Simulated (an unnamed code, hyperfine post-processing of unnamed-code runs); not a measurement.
# SrCl2: muon and muonium states

Wanted: stable muon positions in SrCl2, their energies and their couplings to electrons and nuclei. The muon is a hydrogen atom in the runs.

Main program and level: unnamed code; DFT, PBE, plane-wave PAW, PAW set soft_2, spin-polarised where the cell is neutral, scalar-relativistic.

Most raw output is cut from this account.

## 1. The starting structure

The cell holds 13 atoms: 4 Sr, 8 Cl and 1 H. Cell: a = 6.977 Å, b = 6.977 Å, c = 6.977 Å, α = 90.0°, β = 90.0°, γ = 90.0°. It derives from SrCl2. Nearest the centre at fractional (0.007, 0.004, 0.497): H13 at 0.00 Å, Cl9 at 2.96 Å, Cl6 at 2.99 Å, Cl7 at 3.00 Å, Cl12 at 3.02 Å, Cl8 at 3.02 Å, Cl11 at 3.04 Å, Cl10 at 3.06 Å. The cell carries charge +1.

## 2. Start at (0.007, 0.004, 0.497), cell charge +1

The muon is put into a void, 2.96 Å from the nearest atom. The cell has one electron fewer, as for a bare positive muon.

The input, input.yaml:

```yaml
crystal:
  lattice:
    - [6.9767, 0.0, 0.0]
    - [0.0, 6.9767, 0.0]
    - [0.0, 0.0, 6.9767]
  atoms:
    - { symbol: Sr, position: [0.0, 0.0, 0.0] }
    - { symbol: Sr, position: [0.5, 0.5, 0.0] }
    - { symbol: Sr, position: [0.5, 0.0, 0.5] }
    - { symbol: Sr, position: [0.0, 0.5, 0.5] }
    - { symbol: Cl, position: [0.75, 0.75, 0.75] }
    - { symbol: Cl, position: [0.25, 0.25, 0.75] }
    - { symbol: Cl, position: [0.25, 0.75, 0.25] }
    - { symbol: Cl, position: [0.75, 0.25, 0.25] }
    - { symbol: Cl, position: [0.25, 0.25, 0.25] }
    - { symbol: Cl, position: [0.75, 0.75, 0.25] }
    - { symbol: Cl, position: [0.75, 0.25, 0.75] }
    - { symbol: Cl, position: [0.25, 0.75, 0.75] }
    - { symbol: H, position: [0.00717, 0.0043, 0.49713] }
total_charge: 1
kpoints:
  mp_grid: { grid: [2, 2, 2] }
scf:
  lower_state_search: "off"
  occupations: { method: fermi_dirac, width: 0.02 }
hamiltonian:
  xc: pbe
output:
  efg:
    contact_densities: true
    quadrupole_moments_barn: { Sr: 0.305, Cl: -0.08112 }
  forces: true
# [... lines on directions and stored grids left out ...]
relax:
  f_tol: 0.03
  max_steps: 35
```

Command:

```bash
> dft run input.yaml --threads 2 --pin off --max-ram 5120MiB --backend cpu --events-out ev --progress --plain --runs-dir out
```

It took 2.6 min on 2 threads of Arm Neoverse N1, shared host; peak memory 0.67 GiB; 5.2 min of CPU time.

Step by step (22 of 23):

```
step  energy less that of the first step (eV)  largest force component (eV/Å)
   1                                   0.0000                          0.1457
   2                                  -0.0483                          0.2144
   3                                  -0.1517                          0.5396
   4                                  -0.4002                          0.9153
   5                                  -0.8656                          1.3041
   6                                  -1.6355                          1.8211
   7                                  -2.6296                          1.6267
   8                                  -2.3867                          5.5725
   9                                  -2.9892                          0.6678
  10                                  -3.0829                          0.2200
  11                                  -3.1313                          0.0782
  13                                  -3.1497                          0.0223
  14                                  -3.1497                          0.0223
  15                                  -3.1501                          0.0731
  16                                  -3.1512                          0.0328
  17                                  -3.1575                          0.0424
  18                                  -3.1711                          0.0116
  19                                  -3.1670                          0.0850
  20                                  -3.1743                          0.0241
  21                                  -3.1758                          0.0306
  22                                  -3.1767                          0.0227
  23                                  -3.1767                          0.0227
```

Relaxation steps 8, 19 were tried and not accepted.

The atoms that moved most (Å):

```
atom      dx      dy      dz  length
 Cl9  -0.598  -0.591   0.566   1.014
 H13   0.285   0.344  -0.492   0.664
 Cl7   0.310  -0.483   0.177   0.600
 Cl8  -0.470  -0.135  -0.269   0.558
 Cl6  -0.097   0.260   0.432   0.514
Cl10   0.364  -0.015   0.009   0.365
 Sr1  -0.260   0.151  -0.197   0.359
 Sr4   0.140   0.182   0.275   0.358
```

Final coordinates:

```xyz
13
Lattice="6.9767 0.0000 0.0000 0.0000 6.9767 0.0000 0.0000 0.0000 6.9767" Properties=species:S:1:pos:R:3 pbc="T T T"
Sr   -0.2597    0.1515   -0.1971
Sr    3.6391    3.6392   -0.1319
Sr    3.6539   -0.2468    3.3865
Sr    0.1403    3.6699    3.7636
Cl    5.2657    5.2690    5.2098
Cl    1.6475    2.0043    5.6648
Cl    2.0537    4.7497    1.9209
Cl    4.7625    1.6087    1.4756
Cl    1.1464    1.1527    2.3103
Cl    5.5970    5.2173    1.7528
Cl    5.1905    1.7708    4.8999
Cl    1.7611    5.5538    5.3200
H     0.3354    0.3736    2.9766
```

Nearest to the muon at the end: Cl 1.31 Å, Cl 3.00 Å, Cl 3.19 Å, Cl 3.21 Å, Sr 3.24 Å, Cl 3.28 Å. The second moment of the nuclear dipoles gives a zero-field width Δ of 0.163 μs⁻¹.

## 3. Start at (0.007, 0.004, 0.497), neutral cell

The muon is put into a void, 2.96 Å from the nearest atom. The cell keeps the electron, as for muonium.

Edit input.yaml of step 2 so:

```diff
@@ -18,4 +18,5 @@
     - { symbol: Cl, position: [0.25, 0.75, 0.75] }
-    - { symbol: H, position: [0.00717, 0.0043, 0.49713] }
-total_charge: 1
+    - { symbol: H, position: [0.00717, 0.0043, 0.49713], spin: 0.8 }
+magnetization:
+  spin_polarized: true
 kpoints:
```

Wall time 41 s (2 threads); peak memory 0.75 GiB.

Relaxation path:

```
step  energy less that of the first step (eV)  largest force component (eV/Å)
   1                                   0.0000                          0.0348
   2                                  -0.0013                          0.0200
```

The atoms that moved most (Å):

```
atom      dx      dy      dz  length
 Cl9   0.010   0.010  -0.010   0.017
 Cl6   0.009   0.009   0.009   0.016
 Cl7   0.009  -0.009  -0.009   0.015
 Cl8  -0.008   0.008  -0.008   0.014
Cl12   0.008  -0.008   0.008   0.014
Cl11  -0.008   0.008   0.008   0.013
Cl10  -0.007  -0.007  -0.008   0.013
 Cl5  -0.007  -0.007   0.007   0.012
```

The relaxed structure:

```
Sr Cl H
1.0
     6.97670    0.00000    0.00000
     0.00000    6.97670    0.00000
     0.00000    0.00000    6.97670
Sr Cl H
4 8 1
Direct
  0.99999 0.99999 0.00001
  0.50039 0.50023 0.99984
  0.49996 0.00000 0.50000
  0.99999 0.49998 0.50001
  0.74902 0.74901 0.75100
  0.25132 0.25131 0.75132
  0.25129 0.74873 0.24872
  0.74882 0.25121 0.24879
  0.25139 0.25140 0.24859
  0.74894 0.74893 0.24891
  0.74890 0.25113 0.75111
  0.25122 0.74881 0.75119
  0.00594 0.00357 0.49762
```

Nearest to the muon at the end: Cl 2.99 Å, Cl 3.01 Å, Cl 3.02 Å, Cl 3.04 Å, Cl 3.04 Å, Cl 3.05 Å. The cell keeps 1.00 μB; muon coupling A_iso 4477 MHz.

## 4. Start at (0.876, 0.873, 0.879), cell charge +1

The muon is put 1.50 Å from its nearest atom, a rough guess at a bonding site. The cell has one electron fewer, as for a bare positive muon.

Edit input.yaml of step 3 so:

```diff
@@ -18,5 +18,4 @@
     - { symbol: Cl, position: [0.25, 0.75, 0.75] }
-    - { symbol: H, position: [0.00717, 0.0043, 0.49713], spin: 0.8 }
-magnetization:
-  spin_polarized: true
+    - { symbol: H, position: [0.87586, 0.87272, 0.879] }
+total_charge: 1
 kpoints:
@@ -33,3 +32,2 @@
   forces: true
-# [... lines on directions and stored grids left out ...]
 relax:
```

It took 85 s on 2 threads; peak memory 0.64 GiB; 2.8 min of CPU time.

Step by step:

```
step  energy less that of the first step (eV)  largest force component (eV/Å)
   1                                   0.0000                          5.9231
   2                                  -2.1695                          3.0753
   3                                  -2.8589                          1.8889
   4                                  -3.1857                          0.9732
   5                                  -3.3729                          0.4437
   6                                  -3.4982                          0.4850
   7                                  -3.6273                          0.3667
   8                                  -3.7586                          0.2295
   9                                  -3.7288                          0.6897
  10                                  -3.8062                          0.1323
  11                                  -3.8255                          0.0640
  12                                  -3.8373                          0.0178
  13                                  -3.8373                          0.0178
  14                                  -3.8379                          0.0440
  15                                  -3.8385                          0.0260
  16                                  -3.8385                          0.0259
```

Relaxation step 9 was tried and not accepted.

The atoms that moved most (Å):

```
atom      dx      dy      dz  length
 H13  -0.812  -0.791   0.585   1.275
Cl10   0.063   0.062  -0.437   0.446
 Sr1   0.240   0.238  -0.028   0.339
 Sr2  -0.109  -0.110  -0.023   0.157
 Sr4   0.142  -0.011  -0.023   0.144
 Sr3  -0.009   0.140  -0.023   0.143
 Cl5   0.080   0.078  -0.068   0.131
 Cl6   0.066   0.064  -0.089   0.128
```

Nearest to the muon at the end: Cl 1.55 Å, Cl 1.57 Å, Sr 2.72 Å, Sr 2.72 Å, Cl 3.77 Å, Cl 3.77 Å. The second moment of the nuclear dipoles gives a zero-field width Δ of 0.135 μs⁻¹.

## 5. Start at (0.759, 0.759, 0.963), neutral cell

The electron is added to the relaxed positive state, to see whether it binds there.

The input, input.yaml:

```yaml
crystal:
  lattice:
    - [6.9767, 0.0, 0.0]
    - [0.0, 6.9767, 0.0]
    - [0.0, 0.0, 6.9767]
  atoms:
    - { symbol: Sr, position: [0.0343412636, 0.0340825174, -0.0039601051] }
    - { symbol: Sr, position: [0.4844410853, 0.4841768881, -0.0033119564] }
    - { symbol: Sr, position: [0.498748131, 0.0201227279, 0.496633911] }
    - { symbol: Sr, position: [0.020378116, 0.4984934069, 0.4966423703] }
    - { symbol: Cl, position: [0.7614386228, 0.7612116673, 0.7402012211] }
    - { symbol: Cl, position: [0.2594070312, 0.2591467081, 0.7372697907] }
    - { symbol: Cl, position: [0.2591182992, 0.7593313038, 0.253950578] }
    - { symbol: Cl, position: [0.7596103476, 0.2588411027, 0.253952645] }
    - { symbol: Cl, position: [0.2593610462, 0.259103034, 0.2511746359] }
    - { symbol: Cl, position: [0.7590633305, 0.7588529034, 0.1873430016] }
    - { symbol: Cl, position: [0.7593916696, 0.2608652198, 0.7531552835] }
    - { symbol: Cl, position: [0.2611049959, 0.7591304543, 0.7531527483] }
    - { symbol: H, position: [0.7594560611, 0.7593620664, 0.9627958761], spin: 0.8 }
magnetization:
  spin_polarized: true
kpoints:
  mp_grid: { grid: [2, 2, 2] }
scf:
  lower_state_search: "off"
  occupations: { method: fermi_dirac, width: 0.02 }
hamiltonian:
  xc: pbe
output:
  efg:
    contact_densities: true
    quadrupole_moments_barn: { Sr: 0.305, Cl: -0.08112 }
  forces: true
# [... lines on directions and stored grids left out ...]
relax:
  f_tol: 0.03
  max_steps: 35
```

Wall time 3.6 min (2 threads); peak memory 0.75 GiB.

Step by step:

```
step  energy less that of the first step (eV)  largest force component (eV/Å)
   1                                   0.0000                          1.4444
   2                                  -0.4266                          1.9180
   3                                  -0.9676                          1.2689
   4                                  -1.2797                          0.3269
   5                                  -1.3521                          0.2590
   6                                  -1.3717                          0.1484
   7                                  -1.3731                          0.1502
   8                                  -1.3831                          0.0378
   9                                  -1.3898                          0.0691
  10                                  -1.3965                          0.0618
  11                                  -1.3992                          0.0324
  12                                  -1.3995                          0.0014
```

The atoms that moved most (Å):

```
atom      dx      dy      dz  length
 H13  -0.439   0.441   0.196   0.652
Cl10   0.043  -0.034   0.615   0.617
 Sr2   0.238   0.192  -0.042   0.309
 Sr1  -0.188  -0.234  -0.038   0.302
 Cl5   0.026  -0.051  -0.237   0.243
 Cl9   0.047  -0.042  -0.108   0.125
 Cl7   0.027  -0.039  -0.099   0.109
 Cl8   0.040  -0.019  -0.099   0.108
```

Final coordinates:

```xyz
13
Lattice="6.9767 0.0000 0.0000 0.0000 6.9767 0.0000 0.0000 0.0000 6.9767" Properties=species:S:1:pos:R:3 pbc="T T T"
Sr    0.0516    0.0038   -0.0653
Sr    3.6179    3.5702   -0.0653
Sr    3.5316    0.0902    3.4234
Sr    0.1950    3.4267    3.4231
Cl    5.3386    5.2597    4.9277
Cl    1.8558    1.7661    5.2028
Cl    1.8349    5.2586    1.6732
Cl    5.3398    1.7869    1.6732
Cl    1.8561    1.7655    1.6443
Cl    5.3386    5.2600    1.9217
Cl    5.3395    1.7865    5.1718
Cl    1.8351    5.2591    5.1718
H     4.8597    5.7388    6.9136
```

Nearest to the muon at the end: Cl 2.10 Å, Cl 2.10 Å, Sr 2.50 Å, Sr 2.50 Å, Cl 3.52 Å, Cl 3.52 Å. The cell's moment is 0.00 μB: the start moment was lost and the run ended unpolarised, so it gives no muonium coupling; whether a polarised solution lies lower at this site wasn't tested.

## 6. The sites together

```
start  cell charge  energy above the lowest of this charge (eV)  nearest atoms (Å)  A_iso (MHz)  Δ (μs⁻¹)
    1           +1                                         0.19   Cl 1.31, Cl 3.00            -     0.163
    1            0                                         0.00   Cl 2.99, Cl 3.01         4477         -
    2           +1                                         0.00   Cl 1.55, Cl 1.57            -     0.135
    2            0                                         0.44   Cl 2.10, Cl 2.10            -         -
```

## 7. Outcome

```
lowest site found, positive muon : Cl 1.55, Cl 1.57 Å; Δ 0.135 μs⁻¹
lowest site found, muonium       : Cl 2.99, Cl 3.01 Å; A_iso 4477 MHz
```

In words: The positive muon sits between Cl and Cl, at 1.55 and 1.57 Å. The lowest neutral state keeps 100 % of free muonium's measured coupling (4463 MHz, which PBE overshoots by a few per cent), a compact atom in a cage. In zero field the polarisation of the positive muon would relax on a scale of 1/Δ = 7.4 μs. Free of nuclear spins, muonium would precess near 14 MHz per mT in a weak transverse field; couplings to neighbouring nuclei split and damp that line. Only a few starting points were tried, so a lower site may exist. The muon is held at rest: its zero-point motion, several tenths of an eV, can reorder sites and changes contact couplings. A charged cell sits in a uniform background, and the muon's images lie only 7.0 Å apart, which can shift site energies by tenths of an eV. Semilocal functionals tend to spread the electron of a neutral centre too far.

[Logs are printed without paths, hosts, clocks, repeated set-up lines and the standing remarks that a program may print on its own settings, such as how far it seeks lower states.]

[Hosts, paths, dates, database ids (printed as entryN), source tags and the programs' standing remarks are cut or masked in the printed files.]
